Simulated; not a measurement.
# YbAs (Fm-3m): phonon-mediated transition temperature

Wanted: λ, ω_log and Tc of YbAs (Fm-3m). The cell shown first is a relaxed one, from steps not shown here.

Method: DFT PBE, scalar-relativistic, plane waves, PAW; PAW set soft_1.

## 1. The cell after earlier relaxation steps

Symmetry: Fm-3m, No. 225, cubic system. Conventional cell: a = 5.806 Å, b = 5.806 Å, c = 5.806 Å, α = 90.00°, β = 90.00°, γ = 90.00°. Yb has 6 As at 2.90 Å nearest. Nearest to As lie 6 Yb at 2.90 Å. Farther neighbours are not listed.

Structure file:

```cif
data_structure
_symmetry_space_group_name_H-M 'Fm-3m'
_symmetry_Int_Tables_number 225
_cell_length_a 5.8055
_cell_length_b 5.8055
_cell_length_c 5.8055
_cell_angle_alpha 90.000
_cell_angle_beta 90.000
_cell_angle_gamma 90.000
_cell_volume 195.67
loop_
_atom_site_label
_atom_site_type_symbol
_atom_site_symmetry_multiplicity
_atom_site_Wyckoff_symbol
_atom_site_fract_x
_atom_site_fract_y
_atom_site_fract_z
_atom_site_occupancy
Yb1 Yb 4 a 0.00000 0.00000 0.00000 1
As1 As 4 b 0.50000 0.00000 0.00000 1
```

## 2. Electron–phonon run: q 3×3×3, k 9×9×9, scattering 12×12×12

The run that gives the couplings also evaluates McMillan's and Allen and Dynes's formulas and, where asked, the Eliashberg equations, over a range of μ*.

File input.yaml:

```yaml
crystal:
  lattice:
    - [0.0, 2.9027592354, 2.9027592354]
    - [2.9027592354, 0.0, 2.9027592354]
    - [2.9027592354, 2.9027592354, 0.0]
  atoms:
    - { symbol: Yb, position: [0.0, 0.0, 0.0] }
    - { symbol: As, position: [0.5, 0.5, 0.5] }
kpoints:
  mp_grid: { grid: [9, 9, 9] }
hamiltonian:
  xc: pbe
  pseudopotentials: { kind: paw, paw: { folder: soft_1 } }
scf:
  occupations: { method: methfessel_paxton, width: 0.2 }
output:
  eigenvalues: true
phonons:
  method: dfpt
  qmesh: [3, 3, 3]
  temperatures: { t_max: 1000, t_step: 50 }
  qpath:
    path:
      - [[0.0, 0.0, 0.0], [0.5, 0.0, 0.5], [0.625, 0.25, 0.625]]
      - [[0.375, 0.375, 0.75], [0.0, 0.0, 0.0], [0.5, 0.5, 0.5], [0.5, 0.25, 0.75], [0.5, 0.0, 0.5]]
    npoints: 6
  electrical_resistivity:
    mesh: [12, 12, 12]
    temperatures: [20.0, 50.0, 80.0, 100.0, 150.0, 200.0, 273.0, 300.0, 400.0, 500.0, 600.0, 800.0]
  superconductivity: { mesh: [12, 12, 12] }
```

Started as:

```sh
dft run input.yaml --threads 16 --pin off --max-ram 92160MiB --backend cuda --events-out ev --progress --plain --runs-dir out --max-vram 78GiB
```

Numbers of over 12 decimals in the logs are rounded to 6 here.

The program printed:

```text
Engine: dft, aarch64-unknown-linux-gnu
Pseudopotentials: kind: paw
Pseudopotential: Yb, paw, valence charge 24, recommended cutoff 420 eV (normal), soft_1/Yb.paw
Pseudopotential: As, paw, valence charge 15, recommended cutoff 420 eV (normal), soft_1/As.paw
Functional definition: PBE
  parameter kappa = 0.804
  parameter beta = 0.066725
  exchange = pbe_x(kappa = kappa, mu = beta*pi^2/3)
  correlation = pbe_c(beta = beta)
[...]
Crystal: 2 atoms, lattice volume = 48.917 Å³
Basis set: ecut = 420 eV, 941 PW (Γ), exchange–correlation on 60×60×60 points (8 copies of the dense FFT grid, shifted against one another)
Bands: 24, of which v1, the nominal top of the filled ones, is band 20 counted from 1 (19 counted from 0)
Symmetry: 48 space group operations
k-points: 35 of 729
Non-local potential: Yb, projectors of the file, l = 0: 3, l = 1: 2, l = 2: 2, l = 3: 3
Non-local potential: As, projectors of the file, l = 0: 2, l = 1: 2, l = 2: 3, l = 3: 1
PAW form: soft (Blöchl's): semilocal exchange-correlation on the pseudo side does not see the compensation charge
PAW one-centre angular grid: Yb, 590 points (default); XC on 64 Gauss nodes
PAW one-centre angular grid: As, 590 points (default); XC on 64 Gauss nodes
Initial density: superposition of atomic densities (chi_scale 0.1, normalization cell)
Initial wavefunctions: pseudopotential atomic-orbital guess
[...]
Functional: x = pbe(κ = 0.804, μ = 0.219515), c = pbe(β = 0.066725)
SCF iter   1: F=—  HF=-18654.223062 eV  |F-HF|=—  |Δ(HF+E_count)|=         —  Δρ=1.01e-1  dr2=5.00e0  ethr=3.10e-3  ⟨swp⟩=5.4  Hψ=3891  notcnv=0
preconditioner: auto → Kerker (q_TF=auto, 2.627 Å⁻¹)  [metal: Δε(μ)=0.019 eV  Ē_g=10.462 eV  σ=0.200 eV  W_gap=0.08  n_scr=14 (ndim 8)  ℏωp=27.6 eV  f_vac=0.000  D(μ)=19.88/eV (n_scr^D=530)]
SCF iter   2: F=—  HF=-18653.819011 eV  |F-HF|=—  |Δ(HF+E_count)|=   4.04e-1  S|Δr|=    0.00e0  Δρ=3.72e-2  dr2=8.53e-1  ethr=3.10e-3  ⟨swp⟩=2.9  Hψ=1596  notcnv=0
[...]
SCF iter  15: F=-18653.725964 eV  HF=-18653.725964 eV  |F-HF|=7.28e-12  |Δ(HF+E_count)|=  4.37e-11  S|Δr|=    0.00e0  Δρ=4.73e-8  dr2=1.17e-12  ethr=1.00e-12  ⟨swp⟩=8.0  Hψ=5065  notcnv=0
SCF 1 converged in 15 iterations: F = -18653.725964 eV  dr2 = 1.17e-12
  greatest PAW one-centre occupation: 0.999 electrons in one spin orbital (limit 2), on the As atom at site 1 (counted from 0), in its partial waves of l = 2
phonons: the bands overlap, so this run is a metal and interpolates without the dipole-dipole term. If the crystal is really an insulator or semiconductor, its LO-TO splitting is missing
[...]
NSCF: frozen V_eff on 35 k-points, pencils in batches of 32, up to order 96
[...]
NSCF: frozen V_eff on 35 k-points
[...]
DFPT response loops at q = (0, 0, 0) (fractional): preconditioner auto → Kerker (q_TF=auto, 2.627 Å⁻¹) (partly filled bands, converged f_vac=0.000); β = 1.00, the filter's whole step (`scf.mixing.beta` (0.50) is not read by the response loops under this deck's `scf.mixing.preconditioner`; to damp them name `kerker` or `kerker_dos`, under which they read `scf.mixing.beta`, and type it under 1.00, their step now; both keys bind the ground state too); Anderson in place of MSR1; while a model of the screening serves, it and β = 1 on shorter waves in the place of filter and β
[...]
NSCF: frozen V_eff on 35 k-points
[...]
DFPT response loops at q = (0, 0, 0.333333) (fractional): mixed as the last ones told, above
[...]
DFPT response loops at q = (0, 0.333333, 0.333333) (fractional): mixed as the last ones told, above
[...]
DFPT response loops at q = (0, 0.333333, -0.333333) (fractional): mixed as the last ones told, above
[...]
SCF iter   1: F=—  HF=-18654.223062 eV  |F-HF|=—  |Δ(HF+E_count)|=         —  Δρ=1.01e-1  dr2=5.00e0  ethr=3.10e-3  ⟨swp⟩=5.4  Hψ=3891  notcnv=0
SCF iter   2: F=—  HF=-18653.819011 eV  |F-HF|=—  |Δ(HF+E_count)|=   4.04e-1  S|Δr|=    0.00e0  Δρ=3.72e-2  dr2=8.53e-1  ethr=3.10e-3  ⟨swp⟩=2.9  Hψ=1596  notcnv=0
SCF iter   3: F=—  HF=-18653.720068 eV  |F-HF|=—  |Δ(HF+E_count)|=   9.89e-2  S|Δr|=    0.00e0  Δρ=1.08e-2  dr2=4.42e-2  ethr=2.19e-3  ⟨swp⟩=2.0  Hψ=1377  notcnv=0
[...]
SCF 2 converged in 15 iterations: F = -18653.725964 eV  dr2 = 1.18e-12
[...]
SCF converged after 15 iterations
[...]
mean free path at 50 K (of a tensor a third of its trace): 141 nm by what each carries, 114 by the Fermi surface alone
  Hall coefficient in a weak field at 50 K (a third of the trace): 2.879e-10 m³/C (how far it moves between the two finest meshes is not known); by each state's relaxation time: 2.791e-10 m³/C; by a constant relaxation time: 2.124e-10 m³/C
  mean free path at 80 K (of a tensor a third of its trace): 47.9 nm by what each carries, 41.4 by the Fermi surface alone
  Hall coefficient in a weak field at 80 K (a third of the trace): 2.693e-10 m³/C (how far it moves between the two finest meshes is not known); by each state's relaxation time: 2.599e-10 m³/C; by a constant relaxation time: 2.129e-10 m³/C
  mean free path at 100 K (of a tensor a third of its trace): 32.3 nm by what each carries, 28.6 by the Fermi surface alone
  Hall coefficient in a weak field at 100 K (a third of the trace): 2.620e-10 m³/C (how far it moves between the two finest meshes is not known); by each state's relaxation time: 2.527e-10 m³/C; by a constant relaxation time: 2.134e-10 m³/C
  mean free path at 150 K (of a tensor a third of its trace): 18.1 nm by what each carries, 16.4 by the Fermi surface alone
  Hall coefficient in a weak field at 150 K (a third of the trace): 2.554e-10 m³/C (how far it moves between the two finest meshes is not known); by each state's relaxation time: 2.462e-10 m³/C; by a constant relaxation time: 2.150e-10 m³/C
  mean free path at 200 K (of a tensor a third of its trace): 12.8 nm by what each carries, 11.6 by the Fermi surface alone
  Hall coefficient in a weak field at 200 K (a third of the trace): 2.549e-10 m³/C (how far it moves between the two finest meshes is not known); by each state's relaxation time: 2.457e-10 m³/C; by a constant relaxation time: 2.173e-10 m³/C
  mean free path at 273 K (of a tensor a third of its trace): 9.12 nm by what each carries, 8.23 by the Fermi surface alone
  Hall coefficient in a weak field at 273 K (a third of the trace): 2.577e-10 m³/C (how far it moves between the two finest meshes is not known); by each state's relaxation time: 2.486e-10 m³/C; by a constant relaxation time: 2.219e-10 m³/C
  mean free path at 300 K (of a tensor a third of its trace): 8.26 nm by what each carries, 7.43 by the Fermi surface alone
  Hall coefficient in a weak field at 300 K (a third of the trace): 2.594e-10 m³/C (how far it moves between the two finest meshes is not known); by each state's relaxation time: 2.504e-10 m³/C; by a constant relaxation time: 2.240e-10 m³/C
  mean free path at 400 K (of a tensor a third of its trace): 6.18 nm by what each carries, 5.45 by the Fermi surface alone
  Hall coefficient in a weak field at 400 K (a third of the trace): 2.687e-10 m³/C (how far it moves between the two finest meshes is not known); by each state's relaxation time: 2.599e-10 m³/C; by a constant relaxation time: 2.338e-10 m³/C
  mean free path at 500 K (of a tensor a third of its trace): 4.99 nm by what each carries, 4.29 by the Fermi surface alone
  Hall coefficient in a weak field at 500 K (a third of the trace): 2.830e-10 m³/C (how far it moves between the two finest meshes is not known); by each state's relaxation time: 2.745e-10 m³/C; by a constant relaxation time: 2.471e-10 m³/C
  mean free path at 600 K (of a tensor a third of its trace): 4.24 nm by what each carries, 3.51 by the Fermi surface alone
  Hall coefficient in a weak field at 600 K (a third of the trace): 3.026e-10 m³/C (how far it moves between the two finest meshes is not known); by each state's relaxation time: 2.946e-10 m³/C; by a constant relaxation time: 2.638e-10 m³/C
  mean free path at 800 K (of a tensor a third of its trace): 3.37 nm by what each carries, 2.53 by the Fermi surface alone
  Hall coefficient in a weak field at 800 K (a third of the trace): 3.591e-10 m³/C (how far it moves between the two finest meshes is not known); by each state's relaxation time: 3.520e-10 m³/C; by a constant relaxation time: 3.045e-10 m³/C
  the resistivity times a path that all electrons share, by the Fermi surface of the deck's mesh alone (a third of the trace): 9.359e-16 Ω·m²
  not converged in the mesh (λ; λ_tr; the resistivity at 20 K by 11.00 %; the resistivity at 50 K by 17.81 %; the resistivity at 80 K by 20.63 %; the resistivity at 100 K by 21.23 %; the resistivity at 150 K by 21.74 %; the resistivity at 200 K by 21.89 %; the resistivity at 273 K by 21.90 %; the resistivity at 300 K by 21.87 %; the resistivity at 400 K by 21.69 %; the resistivity at 500 K by 21.53 %; the resistivity [...]
  vibrations of 27 cells: unjudged by the run; compare a larger repeat
  the changes of the potential over all sites missed a rigid shift's by 0.00 % (the site terms' by 0.01 %)
--- Superconductivity: potentials and phonons of a 3×3×3 supercell ---
           mesh         λ    ħω_log (meV)  μ* declared at (meV)
       12×12×12    0.1639          12.889               14.912
          6×6×6    0.1186          12.995               14.879
          3×3×3    0.0627          12.599               14.207
  λ by the species' shares of the modes' patterns: Yb 0.0740, As 0.0899
  with the Fermi level up to 20.5 meV (the hardest mode) off, states and modes as they are: density of states 1.6491 to 1.8743 /eV of one spin and cell, λ 0.1589 to 0.1687
  transition temperature on the deck's mesh (K), isotropic and anisotropic, restricted to the Fermi surface (FSR) and over the full bandwidth (FBW), and the last with the density of states resolved in a narrower window:
        μ*   McMillan   Allen–Dynes      iso. FSR      iso. FBW    aniso. FSR    aniso. FBW  narrow window
      0.08      0.000         0.000    none_found    none_found    none_found    none_found     none_found
      0.10      0.000         0.000    none_found    none_found    none_found    none_found     none_found
      0.12      0.000         0.000    none_found    none_found    none_found    none_found     none_found
      0.13      0.000         0.000    none_found    none_found    none_found    none_found     none_found
      0.14      0.000         0.000    none_found    none_found    none_found    none_found     none_found
      0.16          -             -    none_found    none_found    none_found    none_found     none_found
      0.20          -             -    none_found    none_found    none_found    none_found     none_found
  none_found: no transition down to 0.1 K
  isotope coefficients −∂ln Tc/∂ln M under μ* = 0.13, the force constants as they are, of the isotropic transitions restricted to the Fermi surface and over the full bandwidth: Yb - and -, As - and -
  not converged in the mesh (λ): between neighbouring meshes, the two finest first, λ moves by 27.65 % and 47.11 % and the anisotropic transition temperature over the full bandwidth at μ* = 0.13 by nothing (neither mesh has one) and nothing (neither mesh has one); converged means that the two finest part by at most 2.00 % and 5.00 %
  vibrations of 27 cells: unjudged by the run; compare a larger repeat
  the changes of the potential over all sites missed a rigid shift's by 0.00 % (the site terms' by 0.01 %)
```

Run time: 36 s. Hardware: 1 × NVIDIA GB200 with 16 threads of Arm Neoverse V2, shared host; peak memory 3.1 GiB.

Reading the cycles: dr2 is the Hartree energy of the density residual (eV), the measure of convergence; HF is the Harris–Foulkes estimate of the energy, which meets the free energy F at convergence.

This step gave:

| Quantity | Value |
| --- | --- |
| volume per atom | 24.46 Å³/atom |
| metallic on mesh | yes |
| gap on the k-mesh | 0 eV |
| zero-point energy | 0.04195 eV/cell |
| share of imaginary modes in the plain interpolation between solved wavevectors | 0 |
| highest frequency, solved or plainly interpolated | 165 cm⁻¹ |
| Debye temperature (second moment) | 222 K |
| resistivity at 300 K | 12.6 μΩ cm |
| coupling constant λ | 0.1639 |
| density of states at the Fermi level | 1.743 states/eV a spin and cell |
| log mean phonon energy ħω_log | 12.89 meV |
| transport coupling constant λ_tr | 0.19, 0.19, 0.19 (xx, yy, zz) |
| Drude plasma energy | 4.027, 4.027, 4.027 eV (xx, yy, zz) |
| resistivity times mean free path | 9.359, 9.359, 9.359 × 10⁻¹⁶ Ω m² (xx, yy, zz) |
| second-moment phonon energy ħω₂ | 14.91 meV |
| coupling λ by branch | 0.0294, 0.0245, 0.0204, 0.0398, 0.0288, 0.0212 (branches by rank of frequency) |

An empty cell: under 1 mK by a formula, or no transition down to the floor of the Eliashberg search. Transition temperatures:

```
  μ*  McMillan Tc (K)  Allen–Dynes Tc (K)
0.08                -                   -
 0.1                -                   -
0.12                -                   -
0.13                -                   -
0.14                -                   -
0.16                -                   -
 0.2                -                   -
```

## 3. Electron–phonon run: q 4×4×4, k 12×12×12, scattering 16×16×16

The next rung changes the q mesh, which sets the reach of the force constants and couplings; the k mesh of the density and its response; the scattering mesh, which samples the Fermi surface.

input.yaml, the sections that differ from step 2:

```yaml
kpoints:
  mp_grid: { grid: [12, 12, 12] }
phonons:
  method: dfpt
  qmesh: [4, 4, 4]
  temperatures: { t_max: 1000, t_step: 50 }
  qpath:
    path:
      - [[0.0, 0.0, 0.0], [0.5, 0.0, 0.5], [0.625, 0.25, 0.625]]
      - [[0.375, 0.375, 0.75], [0.0, 0.0, 0.0], [0.5, 0.5, 0.5], [0.5, 0.25, 0.75], [0.5, 0.0, 0.5]]
    npoints: 6
  electrical_resistivity:
    mesh: [16, 16, 16]
    temperatures: [20.0, 50.0, 80.0, 100.0, 150.0, 200.0, 273.0, 300.0, 400.0, 500.0, 600.0, 800.0]
  superconductivity: { mesh: [16, 16, 16] }
# crystal, hamiltonian, scf, output: as in step 2
```

The program printed:

```text
[...]
Crystal: 2 atoms, lattice volume = 48.917 Å³
Basis set: ecut = 420 eV, 941 PW (Γ), exchange–correlation on 60×60×60 points (8 copies of the dense FFT grid, shifted against one another)
Bands: 24, of which v1, the nominal top of the filled ones, is band 20 counted from 1 (19 counted from 0)
Symmetry: 48 space group operations
k-points: 72 of 1728
[...]
SCF iter   1: F=—  HF=-18654.223161 eV  |F-HF|=—  |Δ(HF+E_count)|=         —  Δρ=1.02e-1  dr2=5.03e0  ethr=3.10e-3  ⟨swp⟩=5.4  Hψ=8112  notcnv=0
[...]
SCF iter   2: F=—  HF=-18653.814988 eV  |F-HF|=—  |Δ(HF+E_count)|=   4.08e-1  S|Δr|=    0.00e0  Δρ=3.52e-2  dr2=7.82e-1  ethr=3.10e-3  ⟨swp⟩=2.9  Hψ=3298  notcnv=0
[...]
SCF iter  15: F=-18653.725955 eV  HF=-18653.725955 eV  |F-HF|=7.28e-12  |Δ(HF+E_count)|=  3.64e-12  S|Δr|=    0.00e0  Δρ=6.43e-8  dr2=1.95e-12  ethr=1.00e-12  ⟨swp⟩=7.9  Hψ=11274  notcnv=0
SCF 1 converged in 15 iterations: F = -18653.725955 eV  dr2 = 1.95e-12
[...]
NSCF: frozen V_eff on 72 k-points, pencils in batches of 32, up to order 96
[...]
NSCF: frozen V_eff on 72 k-points
[...]
SCF iter   1: F=—  HF=-18654.223161 eV  |F-HF|=—  |Δ(HF+E_count)|=         —  Δρ=1.02e-1  dr2=5.03e0  ethr=3.10e-3  ⟨swp⟩=5.4  Hψ=8112  notcnv=0
[...]
SCF 2 converged in 15 iterations: F = -18653.725955 eV  dr2 = 1.94e-12
[...]
SCF converged after 15 iterations
[...]
vibrations of 64 cells: unjudged by the run; compare a larger repeat
[...]
--- Superconductivity: potentials and phonons of a 4×4×4 supercell ---
           mesh         λ    ħω_log (meV)  μ* declared at (meV)
       16×16×16    0.1642          12.365               14.704
          8×8×8    0.1315          12.209               14.491
          4×4×4    0.0960          12.729               14.421
  λ by the species' shares of the modes' patterns: Yb 0.0748, As 0.0893
[...]
0.08      0.000         0.000    none_found    none_found    none_found    none_found     none_found
      0.10      0.000         0.000    none_found    none_found    none_found    none_found     none_found
      0.12      0.000         0.000    none_found    none_found    none_found    none_found     none_found
      0.13      0.000         0.000    none_found    none_found    none_found    none_found     none_found
      0.14      0.000         0.000    none_found    none_found    none_found    none_found     none_found
      0.16          -             -    none_found    none_found    none_found    none_found     none_found
      0.20          -             -    none_found    none_found    none_found    none_found     none_found
  none_found: no transition down to 0.1 K
[...]
vibrations of 64 cells: unjudged by the run; compare a larger repeat
[...]
```

It took 65 s on 1 × NVIDIA GB200 with 16 threads; peak memory 7.3 GiB.

This step gave:

| Property | Result |
| --- | --- |
| zero-point energy | 0.04186 eV/cell |
| highest frequency, solved or plainly interpolated | 165.1 cm⁻¹ |
| resistivity at 300 K | 12.49 μΩ cm |
| coupling constant λ | 0.1642 |
| density of states at the Fermi level | 1.703 states/eV a spin and cell |
| log mean phonon energy ħω_log | 12.36 meV |
| transport coupling constant λ_tr | 0.1858, 0.1858, 0.1858 (xx, yy, zz) |
| Drude plasma energy | 3.992, 3.992, 3.992 eV (xx, yy, zz) |
| resistivity times mean free path | 9.459, 9.459, 9.459 × 10⁻¹⁶ Ω m² (xx, yy, zz) |
| second-moment phonon energy ħω₂ | 14.70 meV |
| coupling λ by branch | 0.0308, 0.0248, 0.0204, 0.0402, 0.0278, 0.0203 (branches by rank of frequency) |

An empty cell: under 1 mK by a formula, or no transition down to the floor of the Eliashberg search. Transition temperatures:

```
  μ*  McMillan Tc (K)  Allen–Dynes Tc (K)
0.08                -                   -
 0.1                -                   -
0.12                -                   -
0.13                -                   -
0.14                -                   -
0.16                -                   -
 0.2                -                   -
```

[end of part 1 of 2]

[Logs are printed without paths, hosts, clocks, repeated set-up lines and the standing remarks that a program may print on its own settings, such as how far it seeks lower states.]

[Hosts, paths, dates, database ids (printed as entryN), source tags and the programs' standing remarks are cut or masked in the printed files.]
